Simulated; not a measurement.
# Charge state +2 of F_P in BP (F-43m), part 2 of 2

Wanted: the geometry of F_P at charge +2 in BP (F-43m), and the states that it brings. We take a cell of 54 host atoms with 1 P taken out and 1 F put in.

Plane-wave PAW DFT, r2SCAN; relaxation and single points of a defect supercell at fixed charge in a uniform background.

So far. Step 2 (Relaxation, r2SCAN): Among the atoms that came to bonding distance: B17–F10 1.46 Å (from 1.96).

### 3. Single point

Level of this step: plane-wave PAW DFT, r2SCAN; single point of a charged defect supercell on the structure relaxed with r2SCAN; PAW set soft_1.

This run also reports how far each state near the gap is spread.

The input, qp2.point/input.yaml:

```yaml
crystal:
  checkpoint: "../qp2.relax.run"
  host: checkpoint
total_charge: 2
basis:
  ecutwfc: 500
  xc_grid: 2
hamiltonian:
  xc: r2scan
  pseudopotentials: { kind: paw, paw: { folder: soft_1 } }
kpoints:
  mp_grid: { grid: [2, 2, 2], shift: [0.5, 0.5, 0.5] }
scf:
  occupations: { method: fixed }
  max_iter: 80
output:
  forces: true
  eigenvalues: true
  charged_corrections:
    epsilon: 9.31
    static_epsilon: 9.42
    defect_position: [0.25, 0.583333, 0.583333]
  eigenstates: { localisation: true }
  populations: true
  band_densities: [{ bands: [v1, v1] }, { bands: [c1, c1] }]
  write_density: true
  write_potential: true
  volumetric_format: npy
checkpoint:
  read: "../qp2.relax.run"
  write: "../qp2.point.run"
  compress: false
  write_wavefunctions: false
  write_every: 100000
```

The run is started by

```
$ dft run input.yaml --threads 4 --pin off --max-ram 7536MiB --backend cpu --events-out ev --progress --plain --runs-dir out
```

Numbers of over 12 decimals in the logs are rounded to 6 here.

Log:

```text
[...]
crystal.checkpoint: the structure is that of <dir>, a `relax` run, at its step 10: its result, under r2scan at a charge of 2 e; 54 atoms read, 0 with a starting moment; crystal.structure_sha256 for this input is
[...]
Crystal: 54 atoms, lattice volume = 630.129 Å³
Basis set: ecut = 500 eV, 16049 PW (Γ), exchange–correlation on 144×144×144 points (8 copies of the dense FFT grid, shifted against one another)
Bands: 162, of which v1, the nominal top of the filled ones, is band 108 counted from 1 (107 counted from 0)
Symmetry: 1 space group operations
[...]
k-points: 4 of 8 (time reversal used)
[...]
Stability of the state it starts from, as read at its close in the unpolarized treatment: not read negative (Ritz values of 1 − χ₀K, real part plus size of imaginary part, from 1.0 to 1.6, by its mixing steps under no symmetry)
[...]
SCF iter   1: F=—  HF=-24815.366057 eV  |F-HF|=—  |Δ(HF+E_count)|=         —  Δρ=1.01e-6  dr2=6.34e-9  dr2_τ=2.67e-10  ethr=9.30e-12  ⟨swp⟩=3.0  Hψ=1514  notcnv=0
[...]
SCF iter   2: F=-24815.366057 eV  HF=-24815.366057 eV  |F-HF|=1.31e-9  |Δ(HF+E_count)|=   2.19e-9  Δρ=6.43e-7  dr2=2.70e-9  dr2_τ=9.56e-11  ethr=2.94e-12  ⟨swp⟩=8.0  Hψ=2929  notcnv=0
SCF 1 converged in 2 iterations: F = -24815.366057 eV  dr2 = 2.70e-9
[...]
SCF converged after 2 iterations
Free energy (F): -24815.366057 eV
[...]
Internal energy: -24815.366057 eV  (E = F + TS)
E sigma→0 (E₀):  -24815.366057 eV
Fermi energy:    8.601163 eV
[...]
--- Forces (eV/Å), atoms counted from 1 ---
  atom   1  B      0.00058801    -0.00339452    -0.00250432
  atom   2  P     -0.00175987    -0.00104155     0.00226902
  [... 7 atoms left out ...]
  atom  10  F     -0.00243377     0.00563783     0.00331381
  [... 3 atoms left out ...]
  atom  14  P      0.00075563     0.00420258     0.00003440
  [... 1 atom left out ...]
  atom  16  P     -0.00107147     0.00095857     0.00158661
  atom  17  B      0.00653792    -0.00963596    -0.00980421
  [... 11 atoms left out ...]
  atom  29  B     -0.00164657     0.00097514    -0.00539048
  [... 3 atoms left out ...]
  atom  33  B     -0.00028426    -0.00324560    -0.00039008
  [... 1 atom left out ...]
  atom  35  B      0.00140680     0.00732232    -0.00031620
  [... 10 atoms left out ...]
  atom  46  P     -0.00779243     0.00126106     0.00246342
  [... 1 atom left out ...]
  atom  48  P      0.00083355     0.00397522     0.00362217
  [... 3 atoms left out ...]
  atom  52  P     -0.00171847     0.00422397     0.00419127
  [... 2 atoms left out ...]
  max |Σ_I F_I| component: 4.66e-3 eV/Å
--- Charged-cell corrections in eV (Makov–Payne, q = +2.000 e, ε = 9.310 of the electrons, 9.420 with the ions) ---
[...]
E_corr1          = +1.042146  (monopole, q²α_M/2εL)
  F Makov-Payne    = n/a  (the rows are of the electrons' constant alone; dft place-levels tells what screens the charge)
[...]
--- Band table (eV) ---
[...]
[... further k-points left out ...]
--- Löwdin populations: 54 sites ---
  site symbol       q [e]
     0      B      3.6140
     1      P      4.2738
  [... 7 atoms left out ...]
     9      F      7.3185
  [... 3 atoms left out ...]
    13      P      4.2667
  [... 1 atom left out ...]
    15      P      4.2661
    16      B      3.1344
  [... 11 atoms left out ...]
    28      B      3.2546
  [... 3 atoms left out ...]
    32      B      3.2547
  [... 1 atom left out ...]
    34      B      3.2460
  [... 10 atoms left out ...]
    45      P      4.2999
  [... 1 atom left out ...]
    47      P      4.3004
  [... 3 atoms left out ...]
    51      P      4.3003
  [... 2 atoms left out ...]
  spilling = 0.008274 (of n_electrons = 216.000000)
--- Band densities, each state counted as filled ---
  window                                       electrons  max residual (eV)  cut levels
  bands: [v1, v1]                               2.000000             1.2e-9           0
  bands: [c1, c1]                               2.000000             2.6e-5           0
```

It took 29 s on 4 threads of Arm Neoverse V1, shared host; peak memory 2.6 GiB; 1.9 min of CPU time.

States next to the filling edge at the first k-point, on the run's own zero (eigenstates.tsv). The participation number counts the atoms that a state is spread over, of 54; bands count from 0.

| spin | band | energy (eV) | occupation | participation | largest share on | share |
| --- | --- | --- | --- | --- | --- | --- |
| both | 102 | 7.496 | 2.00 | 45.4 | P48 | 0.03 |
| both | 103 | 7.727 | 2.00 | 49.7 | B53 | 0.03 |
| both | 104 | 7.774 | 2.00 | 46.6 | B3 | 0.03 |
| both | 105 | 7.891 | 2.00 | 45.3 | B9 | 0.04 |
| both | 106 | 8.548 | 2.00 | 46.3 | B29 | 0.04 |
| both | 107 | 8.601 | 2.00 | 46.6 | B9 | 0.03 |
| both | 108 | 9.031 | 0.00 | 15.5 | B29 | 0.13 |
| both | 109 | 10.337 | 0.00 | 10.5 | B35 | 0.27 |
| both | 110 | 10.564 | 0.00 | 13.9 | B29 | 0.18 |
| both | 111 | 10.974 | 0.00 | 51.6 | P36 | 0.03 |
| both | 112 | 11.048 | 0.00 | 45.3 | B29 | 0.05 |

Under r2SCAN at the first k-point of a 2×2×2 shifted mesh, the highest filled state is spread over 47 of 54 atoms, and the lowest empty one, 0.43 eV above it, is spread over 16 of 54 atoms.

Löwdin populations of the atoms near the centre, and their excess over far atoms of the same element, which can also hold differences between inequivalent host sites (the log counts sites from 0):

| atom | distance from the centre (Å) | electrons | excess |
| --- | --- | --- | --- |
| F10 | 0.50 | 7.319 | - |
| B17 | 1.96 | 3.134 | -0.463 |
| B35 | 2.31 | 3.246 | -0.351 |
| B33 | 2.32 | 3.255 | -0.342 |
| B29 | 2.33 | 3.255 | -0.342 |
| P52 | 3.21 | 4.300 | 0.031 |
| P48 | 3.21 | 4.300 | 0.031 |
| P46 | 3.21 | 4.300 | 0.030 |

Smooth density of the highest filled band in the ac plane at fractional y = 0.583, through the centre, with atoms of P and F within 0.45 Å of it.

Ten steps, logarithmic in the rise over the least value, from '_' (0.00 × 1e-2 Å⁻³) to '@' (2.53 × 1e-2 Å⁻³), each cell a mean:
```
--++**####**==------++**######++==----==**####**++--::
::::==**##**--::==----==******==::--::::==++****==::--
==::::--==++--==++==::::--======++++==::::--==++******
##++::..::::==******==::..::==**####**==::..--++##%%%%
%%**==..__..--++****++--....--++##%%##++--..::==**%%@@
%%##++..____::==++****==--....--**####**==::::::++##%%
%%##++..::..__::--++**++==--::..--**##**++====----++##
****==--****::__..::==++++++==--::::==++++++**++==--==
::::..--%%@@**..____::==++**++==--....--++******++==::
________==%%**::____..::--====--::..__..--==++++--::::
==..____..==++--______....::--==++++--....::--==++**++
##==::____..::..__________..--**####**==....::==##%%%%
%%**==..______..::::::::..__--++##%%##**--....--**%%@@
%%##++--::..::::--======--::..==**%%%%##==::..::==##%%
%%%%##++==------==++****++==--::++##%%##**++==::::++##
##%%####**++======++**##****++----++**####****++--::==
--**######**====----++**####**==::::==****####**==--::
::--++**##**--::------++****++--::::::--++******==::::
==::::========++++==----========++==--::::--====++**++
##++::..::--++**##**==------==++####++--....::==**%%%%
%%**==::..::==**##**++--::::--++**##**==::....--**%%@@
%%##++--::..::==****++==::....--++****++--::..::==##%%
%%%%##++==::..::==******++==--::--++**++++====--::==##
**######**++::::::==**####**++==----==********++==--==
```
Columns run along a (9.6 Å), rows up along c (9.6 Å). Atoms in or near the plane, at fractional coordinates: P at (0.25, 0.25), F at (0.19, 0.60), P at (0.25, 0.92), P at (0.59, 0.25), P at (0.59, 0.58), P at (0.58, 0.92), P at (0.92, 0.25), P at (0.92, 0.58), P at (0.92, 0.92).

Smooth density of the lowest empty band in the ac plane at fractional y = 0.583, through the centre, with atoms of P and F within 0.45 Å of it.

Ten steps, logarithmic in the rise over the least value, from '_' (0.01 × 1e-2 Å⁻³) to '@' (9.55 × 1e-2 Å⁻³), each cell a mean:
```
..--======----++++++==::..______......__..::----::..__
__..::::--::..::----::....______________..--====::____
::....__..::--::--==--::..______________..::--==::..::
----::::::==++==::======--..__......____....::--::..--
==----::--++****++--++++==--____::::..__....::::::..--
====------==**####**--++++==::__----::__..::::::::::--
====--::::--++##%%%%**==++++--..--++==::..------::::--
========++++--**%%%%%%++--++==::==****==..--====::::--
========##@@%%==**##%%##==--==::==****++--::====--..--
====----**@@@@**--**####**==::..--******==..----::..--
====------**##++::==****++==::....==++++==::..::::__::
::------::::::::--==++++++==::..::::::--::..__........
__....::--====++******++==--..__::--::....____________
........--==**########**++--..__::==--::..____________
::--::....==**##%%%%%%##++==::__::======::..________..
::====--::--++**######**++--::..::--====--::..________
..--======::--========--::......::--------::..________
__..::------....::::--======--................________
________....::::--====++++++==::--==--..______________
__________::==++==--========--..==**++==::____________
________..--==++++--::------::__--****++--..__________
......__..--++****++--......____--++**++--..__________
------::..--++******==..________::==++++--..________..
--======--::++******==::________::----::....::::..__..
```
Columns run along a (9.6 Å), rows up along c (9.6 Å). Atoms in or near the plane, at fractional coordinates: P at (0.25, 0.25), F at (0.19, 0.60), P at (0.25, 0.92), P at (0.59, 0.25), P at (0.59, 0.58), P at (0.58, 0.92), P at (0.92, 0.25), P at (0.92, 0.58), P at (0.92, 0.92).

Valence density in the ac plane at fractional y = 0.583, through the centre, with atoms of P and F within 0.45 Å of it. It is the smooth field of the valence electrons, not physical close to the nuclei.

Ten steps, logarithmic in the rise over the least value, from '0' (0.03 × 1e0 e/Å³) to '9' (9.54 × 1e0 e/Å³), each cell a mean:
```
433444344433444344433444344
433344124433344224433344224
432234333432233323432233323
421112344431112444431112444
431001234432111344431001344
432100123432211234432111234
333332112333322233333322233
334576411133444344334443444
434699741013444344433444344
432489962001344224433344224
421247752000133323432233323
421013432000012444431113444
431000111000001344431111344
432111111111111234432111234
333322222222222233333322233
333443333333333444333443444
433444344433444344433444344
433344234433344224433344224
432234333432234323432233323
421113444431113444431113444
431101344431111244431101344
432111233432111233332111234
333322233333322233333322333
334444444334444444334444444
```
Columns run along a (9.6 Å), rows up along c (9.6 Å). Atoms in or near the plane, at fractional coordinates: P at (0.25, 0.25), F at (0.19, 0.60), P at (0.25, 0.92), P at (0.59, 0.25), P at (0.59, 0.58), P at (0.58, 0.92), P at (0.92, 0.25), P at (0.92, 0.58), P at (0.92, 0.92).

From the caveats of place-levels on the r2SCAN run of this state at a 2×2×2 shifted mesh, each cut to its opening words:

- charge +2: it parts from the run at its places by a charge that spreads by about 1.4 Å along one vector (1.4 Å or more is wide), by its potential at epsilon 9.31, taken [...]
- charge +2: a band-filling correction moves a carrier to the host's band edge, which changes its energy by -0.198 eV
- charge +2: its alignment with the host at atomic sites is doubtful: the mean over the far sites moves by -0.2602 eV from their farther parts to their nearer, more than [...]

### 4. What came out

```json
{
  "charge": "+2",
  "total moment": "none, the run has no spin polarisation",
  "energy gained in the first finished relaxation of this state as set up": "2.60 eV, from the randomly displaced start",
  "largest displacement from the ideal sites": "0.50 Å",
  "neighbours of F10": "B 1.46, B 2.53, B 2.53, B 2.53, P 2.82, P 2.82, P 2.83 Å",
  "move of F10 off its site": "0.50 Å",
  "highest filled state at the first k-point": "spread over 47 of 54 atoms",
  "lowest empty state at the first k-point": "0.43 eV above it, spread over 16 of 54 atoms"
}
```

**Reading.** At charge +2 the cell relaxes by 2.60 eV from its start (a figure that depends in part on that start) in its first finished relaxation; after the last one (r2SCAN) atoms stand up to 0.50 Å from the ideal sites; at the first k-point the highest filled state is spread over 47 of 54 atoms and the lowest empty one lies 0.43 eV above it. place-levels (r2SCAN) holds charge +2 at 0 μB (lowest) and 2 μB (0.67 eV over the lowest), and puts (+2/+1) at -0.15 eV (with band filling) above the valence top, with a gap of 1.41 eV. The energy fell by 2.596 eV from the randomly displaced start; against the sites as typed, F10 ends farthest off, by 0.50 Å, once the mean shift is taken out. Against a neutral run at the same places, place-levels reads the difference in charge as wide (1.41 Å where it is widest against the cell, wide from 1.36 Å); the carrier so read can be that of either run. Under r2SCAN at a 2×2×2 shifted mesh, the place-levels run that reads this state adds a band-filling term of -0.20 eV, which it does where it finds carriers beyond a band edge of the host. Keep in mind: r2SCAN makes the gap too small and tends to spread out bound carriers.

[Logs are printed without paths, hosts, clocks, repeated set-up lines and the standing remarks that a program may print on its own settings, such as how far it seeks lower states.]

[Hosts, paths, dates, database ids (printed as entryN), source tags and the programs' standing remarks are cut or masked in the printed files.]

[A defect's name tells the site on which it was built; relaxed atoms can leave that site.]

[For some hosts the program warned that the k-mesh of the response run may be too coarse for force constants and the static dielectric constant; such warnings are not shown here.]
